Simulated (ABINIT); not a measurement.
**KMgF3 (Pm-3m): G0W0 in ABINIT against the k mesh**

Aim: move the k mesh of a G0W0 run on KMgF3 (Pm-3m) over a wide range.

Main program and level: ABINIT 10.8.3; PBE and many-body steps on it, plane waves.

## (1) The starting structure

Symmetry: Pm-3m, No. 221, cubic system. The conventional cell has a = 3.986 Å, b = 3.986 Å, c = 3.986 Å, α = 90.00°, β = 90.00°, γ = 90.00°. Nearest to K lie 12 F at 2.82 Å. Mg has 6 F at 1.99 Å nearest. Nearest to F lie 2 Mg at 1.99 Å and 4 K at 2.82 Å. Farther neighbours and most contacts between anions are not listed.

The cell and positions come from the Crystallography Open Database and are kept as given unless a step says otherwise.

## (2) Empty states on the mesh, 2×2×2 mesh, 130 bands

This step: ABINIT 10.8.3; DFT, PBE, plane waves, norm-conserving pseudopotentials.

The sums over transitions need many empty states on a uniform mesh; this step solves for them.

run.abi reads:

```
acell 3*1.0 Angstrom
rprim 
  3.985900000000 0.000000000000 0.000000000000
  0.000000000000 3.985900000000 0.000000000000
  0.000000000000 0.000000000000 3.985900000000
ntypat 3
znucl 19 12 9
natom 5
typat 1 2 3 3 3
xred 
  0.500000000000 0.500000000000 0.500000000000
  0.000000000000 0.000000000000 0.000000000000
  0.500000000000 0.000000000000 0.000000000000
  0.000000000000 0.500000000000 0.000000000000
  0.000000000000 0.000000000000 0.500000000000
pp_dirpath "pseudos"
pseudos "K.upf, Mg.upf, F.upf"
ecut 38
ngkpt 2 2 2
nshiftk 1
shiftk 0 0 0
kptopt 1
chksymbreak 0
irdden 1
istwfk *1
nband 130
prtvol 0
optdriver 6
gwr_task "HDIAGO"
paral_kgb 0
occopt 1
indata_prefix "in"
outdata_prefix "out"
tmpdata_prefix "tmp"
```

On the command line:

```console
$ OMP_NUM_THREADS=1 mpirun -n 4 abinit run.abi > log
```

Numbers of over 12 decimals in the logs are rounded to 6 here.

Log:

```text
.Version 10.8.3 of ABINIT. v10.8.2 released Aug 2026.

 Symmetries : space group Pm -3 m (#221); Bravais cP (primitive cubic)
[... echo of the input left out ...]
== DATASET  1 ==================================================================
-   mpi_nproc: 4, omp_nthreads: 1 (-1 if OMP is not activated)

--- !DatasetInfo
iteration_state: {dtset: 1, }
dimensions: {natom: 5, nkpt: 4, mband: 130, nsppol: 1, nspinor: 1, nspden: 1, mpw: 4801, }
cutoff_energies: {ecut:  38.0, pawecutdg:  -1.0, }
[...]
Indirect band gap semiconductor
 Fundamental gap:     7.353 (eV)
   VBM:     0.825 (eV) at k: [ 5.0000E-01,  5.0000E-01,  5.0000E-01]
   CBM:     8.179 (eV) at k: [ 0.0000E+00,  0.0000E+00,  0.0000E+00]
 Direct gap:         7.679 (eV) at k: [ 0.0000E+00,  0.0000E+00,  0.0000E+00]

== END DATASET(S) ==============================================================
================================================================================

 -outvars: echo values of variables after computation  --------
           etotal      0.0000000000E+00
            nband         130
             nkpt           4
          spgroup         221
 [... the other variables as echoed above ...]

 Calculation completed.
```

Elapsed: 78 s, on 4 MPI ranks of Arm Neoverse V1, shared host; peak memory 5.1 GiB; 5.2 min of CPU time.

This step gave:

- gap: 7.353 eV
- k of the valence top: 0.5, 0.5, 0.5
- k of the conduction bottom: 0, 0, 0
- least direct gap: 7.679 eV
- k points computed: 4
- lowest point of the top converged band, above the valence top: 75.4994 eV

On this mesh the gap is 7.353 eV.

The density comes from a self-consistent run that is not shown.

## (3) Empty states on the mesh, 1×1×1 mesh, 50 bands

Changes to run.abi since step 2:

```diff
@@ -18,3 +18,3 @@
 ecut 38
-ngkpt 2 2 2
+ngkpt 1 1 1
 nshiftk 1
@@ -23,10 +23,10 @@
 chksymbreak 0
+iscf -2
 irdden 1
 istwfk *1
-nband 130
+nband 50
+nbdbuf 4
+tolwfr 1e-09
+nstep 60
 prtvol 0
-optdriver 6
-gwr_task "HDIAGO"
-paral_kgb 0
-occopt 1
 indata_prefix "in"
```

Log:

```text
.Version 10.8.3 of ABINIT. v10.8.2 released Aug 2026.

 Symmetries : space group Pm -3 m (#221); Bravais cP (primitive cubic)
[... echo of the input left out ...]
== DATASET  1 ==================================================================
-   mpi_nproc: 4, omp_nthreads: 1 (-1 if OMP is not activated)
-    --> not optimal distribution: autoparal keyword recommended in input file <--

--- !DatasetInfo
iteration_state: {dtset: 1, }
dimensions: {natom: 5, nkpt: 1, mband: 50, nsppol: 1, nspinor: 1, nspden: 1, mpw: 4801, }
cutoff_energies: {ecut:  38.0, pawecutdg:  -1.0, }
[...]
kpt#   1, nband= 50, wtk=  1.00000, kpt=  0.0000  0.0000  0.0000 (reduced coord)
[...]
0.73901    0.82475    0.82475    0.94193    0.94193    0.94193    0.95852    0.95852
   0.95852    1.00106    1.10317    1.10317    1.16221    1.16221    1.16221    1.19429
   1.19429    1.19429

== END DATASET(S) ==============================================================
================================================================================

 -outvars: echo values of variables after computation  --------
            nband          50
             nkpt           1
          spgroup         221
 [... the other variables as echoed above ...]

 Calculation completed.
```

It took 7.7 s on 4 MPI ranks; peak memory 0.25 GiB.

This step gave:

```
gap                                                           : 7.679 eV
k of the valence top                                          : 0, 0, 0
k of the conduction bottom                                    : 0, 0, 0
least direct gap                                              : 7.679 eV
k points computed                                             : 1
lowest point of the top converged band, above the valence top : 31.13 eV
```

On this mesh the gap is 7.679 eV.

## (4) Empty states on the mesh, 4×4×4 mesh, 50 bands

Changes to run.abi since step 3:

```diff
@@ -18,3 +18,3 @@
 ecut 38
-ngkpt 1 1 1
+ngkpt 4 4 4
 nshiftk 1
```

Log:

```text
.Version 10.8.3 of ABINIT. v10.8.2 released Aug 2026.

 Symmetries : space group Pm -3 m (#221); Bravais cP (primitive cubic)
[... echo of the input left out ...]
== DATASET  1 ==================================================================
-   mpi_nproc: 4, omp_nthreads: 1 (-1 if OMP is not activated)

--- !DatasetInfo
iteration_state: {dtset: 1, }
dimensions: {natom: 5, nkpt: 10, mband: 50, nsppol: 1, nspinor: 1, nspden: 1, mpw: 4801, }
cutoff_energies: {ecut:  38.0, pawecutdg:  -1.0, }
[...]
0.73901    0.82475    0.82475    0.94193    0.94193    0.94193    0.95852    0.95852
   0.95852    1.00106    1.10317    1.10317    1.16221    1.16221    1.16221    1.19429
   1.19429    1.19429
 prteigrs : prtvol=0 or 1, do not print more k-points.

== END DATASET(S) ==============================================================
================================================================================

 -outvars: echo values of variables after computation  --------
            nband          50
             nkpt          10
          spgroup         221
 [... the other variables as echoed above ...]

 Calculation completed.
```

It took 18 s on 4 MPI ranks; peak memory 0.3 GiB.

This step gave:

```
gap                                                           : 7.354 eV
k of the valence top                                          : 0.5, 0.5, 0.5
k of the conduction bottom                                    : 0, 0, 0
least direct gap                                              : 7.679 eV
k points computed                                             : 10
lowest point of the top converged band, above the valence top : 29.68 eV
```

On this mesh the gap is 7.354 eV.

## (5) Screening, 1×1×1 mesh, 46 bands, screening to 106.1 eV

The RPA dielectric matrix is built and inverted for each q.

This step: RPA screening on PBE, plane waves, norm-conserving pseudopotentials.

Changes to run.abi since step 4:

```diff
@@ -18,3 +18,3 @@
 ecut 38
-ngkpt 4 4 4
+ngkpt 1 1 1
 nshiftk 1
@@ -23,10 +23,11 @@
 chksymbreak 0
-iscf -2
-irdden 1
 istwfk *1
-nband 50
-nbdbuf 4
-tolwfr 1e-09
-nstep 60
-prtvol 0
+occopt 1
+irdwfk 1
+optdriver 3
+nband 46
+ecuteps 3.9
+inclvkb 2
+awtr 1
+symchi 1
 indata_prefix "in"
```

Log:

```text
.Version 10.8.3 of ABINIT. v10.8.2 released Aug 2026.

 Symmetries : space group Pm -3 m (#221); Bravais cP (primitive cubic)
[... echo of the input left out ...]
== DATASET  1 ==================================================================
-   mpi_nproc: 4, omp_nthreads: 1 (-1 if OMP is not activated)

--- !DatasetInfo
iteration_state: {dtset: 1, }
dimensions: {natom: 5, nkpt: 1, mband: 46, nsppol: 1, nspinor: 1, nspden: 1, mpw: 4801, }
cutoff_energies: {ecut:  38.0, pawecutdg:  -1.0, }
electrons: {nelect:   4.00000000E+01, charge:   0.00000000E+00, occopt:   1.00000000E+00, tsmear:   1.00000000E-02, }

 SCREENING: Calculation of the susceptibility and dielectric matrices

 Based on a program developped by R.W. Godby, V. Olevano, G. Onida, and L. Reining.
 Incorporated in ABINIT by V. Olevano, G.-M. Rignanese, and M. Torrent.
.Using double precision arithmetic ; gwpc =  8

[... cell and pseudopotentials left out ...]
--------------------------------------------------------------------------------

 ==== K-mesh for the wavefunctions ====
 Number of points in the irreducible wedge :     1
[... list of points left out ...]
 Together with 48 symmetry operations and time-reversal symmetry
 yields     1 points in the full Brillouin Zone.

 ==== Q-mesh for the screening function ====
 Number of points in the irreducible wedge :     1
[... list of points left out ...]
 Together with 48 symmetry operations and time-reversal symmetry
 yields     1 points in the full Brillouin Zone.

 setmesh: FFT mesh size selected  =    27x   27x   27
          total number of points  =        19683

 vcoul_init : cutoff-mode = AUXILIARY_FUNCTION
 q-points for optical limit:   1
     1)      0.000010    0.000020    0.000030

- screening: taking advantage of time-reversal symmetry
- Maximum band index for partially occupied states nbvw = 20
- Remaining bands to be divided among processors   nbcw = 26
- Number of bands treated by each node ~6

 Number of electrons calculated from density =   40.0000; Expected =   40.0000
 average of density, n =  0.093602
 r_s =    1.3663
 omega_plasma =   29.5119 [eV]

 calculating chi0 at frequencies [eV] :
  1    0.000000E+00    0.000000E+00
  2    0.000000E+00    2.951194E+01

--------------------------------------------------------------------------------
  q-point number  1        q = ( 0.000000, 0.000000, 0.000000) [r.l.u.]
--------------------------------------------------------------------------------
[... chi0 elements left out ...]
 For q-point:  0.000010 0.000020 0.000030
  dielectric constant =   2.7264
  dielectric constant without local fields =   2.8816

  Average fulfillment of the sum rule on Im[epsilon] for q-point    1 :     20.19  [%]
[... wings left out ...]
== END DATASET(S) ==============================================================
================================================================================

 -outvars: echo values of variables after computation  --------
           etotal      0.0000000000E+00
            nband          46
             nkpt           1
          spgroup         221
 [... the other variables as echoed above ...]

 Calculation completed.
```

Run time: 3.4 s. Hardware: 4 MPI ranks; peak memory 0.43 GiB; 13 s of CPU time.

This step gave:

| Property | Result |
| --- | --- |
| ε∞ with local fields, on this mesh, along the program's q direction | 2.726 |
| the same without local fields | 2.882 |
| plasma frequency | 29.51 eV |
| plane waves in the screening matrix | 171 |

Local fields lower ε∞ by 5 %. On a Γ-centred mesh this coarse the value itself is usually too large, while a short band sum pulls it down.

## (6) 1×1×1

This step: G0W0 on PBE, plane waves, norm-conserving pseudopotentials.

Changes to run.abi since step 5:

```diff
@@ -26,8 +26,15 @@
 irdwfk 1
-optdriver 3
+optdriver 4
 nband 46
+gwcalctyp 0
+ecutsigx 38
+symsigma 1
+nkptgw 1
+kptgw 
+  0.0000000000 0.0000000000 0.0000000000
+bdgw 
+  18 23
 ecuteps 3.9
-inclvkb 2
-awtr 1
-symchi 1
+irdscr 1
+ppmodel 1
 indata_prefix "in"
```

Log:

```text
.Version 10.8.3 of ABINIT. v10.8.2 released Aug 2026.

 Symmetries : space group Pm -3 m (#221); Bravais cP (primitive cubic)
[... echo of the input left out ...]
== DATASET  1 ==================================================================
-   mpi_nproc: 4, omp_nthreads: 1 (-1 if OMP is not activated)

--- !DatasetInfo
iteration_state: {dtset: 1, }
dimensions: {natom: 5, nkpt: 1, mband: 46, nsppol: 1, nspinor: 1, nspden: 1, mpw: 4801, }
cutoff_energies: {ecut:  38.0, pawecutdg:  -1.0, }
electrons: {nelect:   4.00000000E+01, charge:   0.00000000E+00, occopt:   1.00000000E+00, tsmear:   1.00000000E-02, }

 SIGMA: Calculation of the GW corrections

 Based on a program developped by R.W. Godby, V. Olevano, G. Onida, and L. Reining.
 Incorporated in ABINIT by V. Olevano, G.-M. Rignanese, and M. Torrent.
.Using double precision arithmetic ; gwpc =  8

[... cell and pseudopotentials left out ...]
--------------------------------------------------------------------------------

 ==== K-mesh for the wavefunctions ====
 Number of points in the irreducible wedge :     1
[... list of points left out ...]
 Together with 48 symmetry operations and time-reversal symmetry
 yields     1 points in the full Brillouin Zone.

 ==== Q-mesh for screening function ====
 Number of points in the irreducible wedge :     1
[... list of points left out ...]
 Together with 48 symmetry operations and time-reversal symmetry
 yields     1 points in the full Brillouin Zone.

 vcoul_init : cutoff-mode = AUXILIARY_FUNCTION
 q-points for optical limit:   1
     1)      0.000010    0.000020    0.000030
 setmesh: FFT mesh size selected  =    45x   45x   45
          total number of points  =        91125

 Number of electrons calculated from density =   40.0000; Expected =   40.0000
 average of density, n =  0.093602
 r_s =    1.3663
 omega_plasma =   29.5119 [eV]

 === KS Band Gaps ===
  >>>> For spin  1
   Minimum direct gap =   7.6793 [eV], located at k-point      :   0.0000  0.0000  0.0000
   Fundamental gap    =   7.6793 [eV], Top of valence bands at :   0.0000  0.0000  0.0000
                                       Bottom of conduction at :   0.0000  0.0000  0.0000
 SIGMA fundamental parameters:
 PLASMON POLE MODEL  1
 number of plane-waves for SigmaX                 4801
 number of plane-waves for SigmaC and W            171
 number of plane-waves for wavefunctions          4801
 number of bands                                    46
 number of independent spin polarizations            1
 number of spinorial components                      1
 number of k-points in IBZ                           1
 number of q-points in IBZ                           1
 number of symmetry operations                      48
 number of k-points in BZ                            1
 number of q-points in BZ                            1
 number of frequencies for dSigma/dE                 9
 frequency step for dSigma/dE [eV]                0.25
 number of omega for Sigma on real axis              0
 max omega for Sigma on real axis  [eV]           0.00
 zcut for avoiding poles [eV]                     0.10

 EPSILON^-1 parameters (SCR file):
 dimension of the eps^-1 matrix on file            171
 dimension of the eps^-1 matrix used               171
 number of plane-waves for wavefunctions          4801
 number of bands                                    46
 number of q-points in IBZ                           1
 number of frequencies                               2
 number of real frequencies                          1
 number of imag frequencies                          1

 matrix elements of self-energy operator (all in [eV])

 Perturbative Calculation

--- !SelfEnergy_ee
iteration_state: {dtset: 1, }
kpoint     : [   0.000,    0.000,    0.000, ]
spin       : 1
KS_gap     :    7.679
QP_gap     :   11.513
Delta_QP_KS:    3.834
data: !SigmaeeData |
     Band     E0 <VxcDFT>   SigX SigC(E0)      Z dSigC/dE  Sig(E)    E-E0       E
       18   0.499 -22.916 -32.704   6.222   0.797  -0.255 -25.756  -2.840  -2.341
       19   0.499 -22.916 -32.704   6.222   0.797  -0.255 -25.756  -2.840  -2.341
       20   0.499 -22.916 -32.704   6.222   0.797  -0.255 -25.756  -2.840  -2.341
       21   8.179 -10.488  -5.309  -4.000   0.843  -0.186  -9.494   0.994   9.173
       22  10.942  -9.864  -4.060  -3.819   0.848  -0.180  -8.182   1.682  12.624
       23  10.942  -9.864  -4.060  -3.819   0.848  -0.180  -8.182   1.682  12.624

 New Fermi energy :        1.723114E-01 Ha ,    4.688832E+00 eV

 === QP Band Gaps ===
  >>>> For spin  1
   Minimum direct gap =  11.5135 [eV], located at k-point      :   0.0000  0.0000  0.0000
   Fundamental gap    =  11.5135 [eV], Top of valence bands at :   0.0000  0.0000  0.0000
                                       Bottom of conduction at :   0.0000  0.0000  0.0000

== END DATASET(S) ==============================================================
================================================================================

 -outvars: echo values of variables after computation  --------
           etotal      0.0000000000E+00
            nband          46
             nkpt           1
          spgroup         221
 [... the other variables as echoed above ...]

 Calculation completed.
```

Wall time 3.3 s (4 MPI ranks); peak memory 0.51 GiB; 13 s of CPU time.

This step gave:

| Item | Value |
| --- | --- |
| G0W0 gap on the points computed | 11.51 eV |
| starting gap on the mesh | 7.679 eV |
| k of the valence top | 0, 0, 0 |
| k of the conduction bottom | 0, 0, 0 |
| Z at the valence top | 0.797 |
| Z at the conduction bottom | 0.843 |
| least direct G0W0 gap on the computed points | 11.51 eV |

## (7) Screening, 2×2×2 mesh, 46 bands, screening to 106.1 eV

This step: RPA screening on PBE, plane waves, norm-conserving pseudopotentials.

Changes to run.abi since step 6:

```diff
@@ -18,3 +18,3 @@
 ecut 38
-ngkpt 1 1 1
+ngkpt 2 2 2
 nshiftk 1
@@ -26,15 +26,8 @@
 irdwfk 1
-optdriver 4
+optdriver 3
 nband 46
-gwcalctyp 0
-ecutsigx 38
-symsigma 1
-nkptgw 1
-kptgw 
-  0.0000000000 0.0000000000 0.0000000000
-bdgw 
-  18 23
 ecuteps 3.9
-irdscr 1
-ppmodel 1
+inclvkb 2
+awtr 1
+symchi 1
 indata_prefix "in"
```

Log:

```text
.Version 10.8.3 of ABINIT. v10.8.2 released Aug 2026.

 Symmetries : space group Pm -3 m (#221); Bravais cP (primitive cubic)
[... echo of the input left out ...]
== DATASET  1 ==================================================================
-   mpi_nproc: 4, omp_nthreads: 1 (-1 if OMP is not activated)

--- !DatasetInfo
iteration_state: {dtset: 1, }
dimensions: {natom: 5, nkpt: 4, mband: 46, nsppol: 1, nspinor: 1, nspden: 1, mpw: 4801, }
cutoff_energies: {ecut:  38.0, pawecutdg:  -1.0, }
electrons: {nelect:   4.00000000E+01, charge:   0.00000000E+00, occopt:   1.00000000E+00, tsmear:   1.00000000E-02, }

 SCREENING: Calculation of the susceptibility and dielectric matrices

 Based on a program developped by R.W. Godby, V. Olevano, G. Onida, and L. Reining.
 Incorporated in ABINIT by V. Olevano, G.-M. Rignanese, and M. Torrent.
.Using double precision arithmetic ; gwpc =  8

[... cell and pseudopotentials left out ...]
--------------------------------------------------------------------------------

 ==== K-mesh for the wavefunctions ====
 Number of points in the irreducible wedge :     4
[... list of points left out ...]
 Together with 48 symmetry operations and time-reversal symmetry
 yields     8 points in the full Brillouin Zone.

 ==== Q-mesh for the screening function ====
 Number of points in the irreducible wedge :     4
[... list of points left out ...]
 Together with 48 symmetry operations and time-reversal symmetry
 yields     8 points in the full Brillouin Zone.

 setmesh: FFT mesh size selected  =    27x   27x   27
          total number of points  =        19683

 vcoul_init : cutoff-mode = AUXILIARY_FUNCTION
 q-points for optical limit:   1
     1)      0.000010    0.000020    0.000030

- screening: taking advantage of time-reversal symmetry
- Maximum band index for partially occupied states nbvw = 20
- Remaining bands to be divided among processors   nbcw = 26
- Number of bands treated by each node ~6

 Number of electrons calculated from density =   40.0000; Expected =   40.0000
 average of density, n =  0.093602
 r_s =    1.3663
 omega_plasma =   29.5119 [eV]

 calculating chi0 at frequencies [eV] :
  1    0.000000E+00    0.000000E+00
  2    0.000000E+00    2.951194E+01

--------------------------------------------------------------------------------
  q-point number  1        q = ( 0.000000, 0.000000, 0.000000) [r.l.u.]
--------------------------------------------------------------------------------
[... chi0 elements left out ...]
 For q-point:  0.000010 0.000020 0.000030
  dielectric constant =   1.9779
  dielectric constant without local fields =   2.0999

  Average fulfillment of the sum rule on Im[epsilon] for q-point    1 :     21.73  [%]
[... wings left out ...]
  q-point number  2        q = ( 0.500000, 0.000000, 0.000000) [r.l.u.]
--------------------------------------------------------------------------------
[... chi0 elements left out ...]
  Average fulfillment of the sum rule on Im[epsilon] for q-point    2 :     29.78  [%]

 [... 2 further q-points ...]
```

Run time: 5.5 s. Hardware: 4 MPI ranks; peak memory 0.47 GiB; 21 s of CPU time.

This step gave:

```
ε∞ with local fields, on this mesh, along the program's q direction : 1.978
the same without local fields                                       : 2.100
plasma frequency                                                    : 29.51 eV
plane waves in the screening matrix                                 : 171
```

(Continued in part 2 of 2.)

[Paths, hosts, dates, memory and timing lines, banners, echoed tables and standing remarks are left out of the program output.]

[Logs are printed without paths, hosts, clocks, repeated set-up lines and the standing remarks that a program may print on its own settings, such as how far it seeks lower states.]

[Runs of the session that timed out or met a known fault of the program may be left out.]

[Hosts, paths, dates, database ids (printed as entryN), source tags and the programs' standing remarks are cut or masked in the printed files.]

[G0W0 gaps are taken among the corrected bands and points alone; a level outside them can change the order at an edge.]

[Where the unnamed code stands beside ABINIT at settings called matched, ABINIT's density can come from a denser mesh and the files from another edition; pairs whose starting gaps differed by over 0.03 eV were left out, so agreement reads better than it is.]
